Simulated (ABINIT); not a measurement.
An input for ABINIT 10.8.3 (In2S3 (R-3c)):

```
acell 3*1.0 Angstrom
rprim 
  3.280500000020 1.893997558088 5.856666666700
  -3.280500000020 1.893997558088 5.856666666700
  0.000000000000 -3.787995116177 5.856666666700
ntypat 2
znucl 49 16
natom 10
typat 1 1 1 1 2 2 2 2 2 2
xred 
  0.355000000000 0.355000000000 0.355000000000
  0.145000000000 0.145000000000 0.145000000000
  0.645000000000 0.645000000000 0.645000000000
  0.855000000000 0.855000000000 0.855000000000
  0.560000000000 0.940000000000 0.250000000000
  0.250000000000 0.560000000000 0.940000000000
  0.940000000000 0.250000000000 0.560000000000
  0.440000000000 0.060000000000 0.750000000000
  0.750000000000 0.440000000000 0.060000000000
  0.060000000000 0.750000000000 0.440000000000
pp_dirpath "pseudos"
pseudos "In.upf, S.upf"
ecut 33
ngkpt 2 2 2
nshiftk 1
shiftk 0 0 0
kptopt 1
chksymbreak 0
istwfk *1
occopt 1
irdwfk 1
optdriver 4
nband 262
gwcalctyp 10
ecutsigx 33
symsigma 1
nkptgw 4
kptgw 
  0.0000000000 0.0000000000 0.0000000000
  0.5000000000 0.0000000000 0.0000000000
  0.5000000000 0.5000000000 0.0000000000
  0.5000000000 0.5000000000 0.5000000000
bdgw 
  43 70
  43 70
  43 70
  43 70
ecuteps 3.9
irdscr 1
ppmodel 1
irdqps 1
indata_prefix "in"
outdata_prefix "out"
tmpdata_prefix "tmp"
```

```sh
OMP_NUM_THREADS=1 mpirun -n 8 abinit run.abi > log
```

Question: Estimate wall time and host memory on 8 MPI ranks of AMD EPYC 9R45, shared host.

It took 3.4 min; on shared hardware allow 1.7 min to 6.8 min. Peak host memory was 9.6 GiB.

[Paths, hosts, dates, memory and timing lines, banners, echoed tables and standing remarks are left out of the program output.]

[Logs are printed without paths, hosts, clocks, repeated set-up lines and the standing remarks that a program may print on its own settings, such as how far it seeks lower states.]

[Runs of the session that timed out or met a known fault of the program may be left out.]

[Hosts, paths, dates, database ids (printed as entryN), source tags and the programs' standing remarks are cut or masked in the printed files.]

[G0W0 gaps are taken among the corrected bands and points alone; a level outside them can change the order at an edge.]

[Where the unnamed code stands beside ABINIT at settings called matched, ABINIT's density can come from a denser mesh and the files from another edition; pairs whose starting gaps differed by over 0.03 eV were left out, so agreement reads better than it is.]
